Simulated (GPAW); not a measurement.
Planning a run of GPAW 26.7.0 on MoSe2 (P6_3/mmc). The input:

```python
import json
import numpy as np
from gpaw.mpi import world
from gpaw import GPAW

calc = GPAW('gs.gpw').fixed_density(kpts={'size': (9, 9, 2), 'gamma': True},
    nbands=186,
    convergence={'bands': 160},
    txt='nscf.txt')
calc.write('full.gpw', mode='all')
res = {}
kpts = calc.get_ibz_k_points()
res['kpts'] = kpts
res['eigenvalues'] = [calc.get_eigenvalues(kpt=k) for k in range(len(kpts))]
res['n_electrons'] = calc.get_number_of_electrons()

if world.rank == 0:
    with open('result.json', 'w') as f:
        json.dump(res, f, default=lambda x: x.tolist())
```

The database entry behind the starting cell has ideal inner coordinates that were not refined, so it need not match the best structure at ambient conditions.

```sh
mpirun -n 4 gpaw python run.py
```

The stored states that it reads are on a 9×9×2 mesh. It takes space group P6_3/mmc (No. 194, hexagonal). Conventional cell: a = 3.288 Å, b = 3.288 Å, c = 12.900 Å, α = 90.00°, β = 90.00°, γ = 120.00°. Nearest to Mo lie 6 Se at 2.49 Å. Nearest to Se lie 3 Mo at 2.49 Å. Farther neighbours and most contacts between anions are not listed.

Estimate wall time and host memory on 4 MPI ranks of Arm Neoverse V1, shared host.

It took 1.8 min; on shared hardware allow 53 s to 3.6 min. Peak host memory was 1.1 GiB.

[Paths, hosts, dates, memory and timing lines, banners, echoed tables and standing remarks are left out of the program output.]

[Logs are printed without paths, hosts, clocks, repeated set-up lines and the standing remarks that a program may print on its own settings, such as how far it seeks lower states.]

[Runs of the session that timed out or met a known fault of the program may be left out.]

[Hosts, paths, dates, database ids (printed as entryN), source tags and the programs' standing remarks are cut or masked in the printed files.]
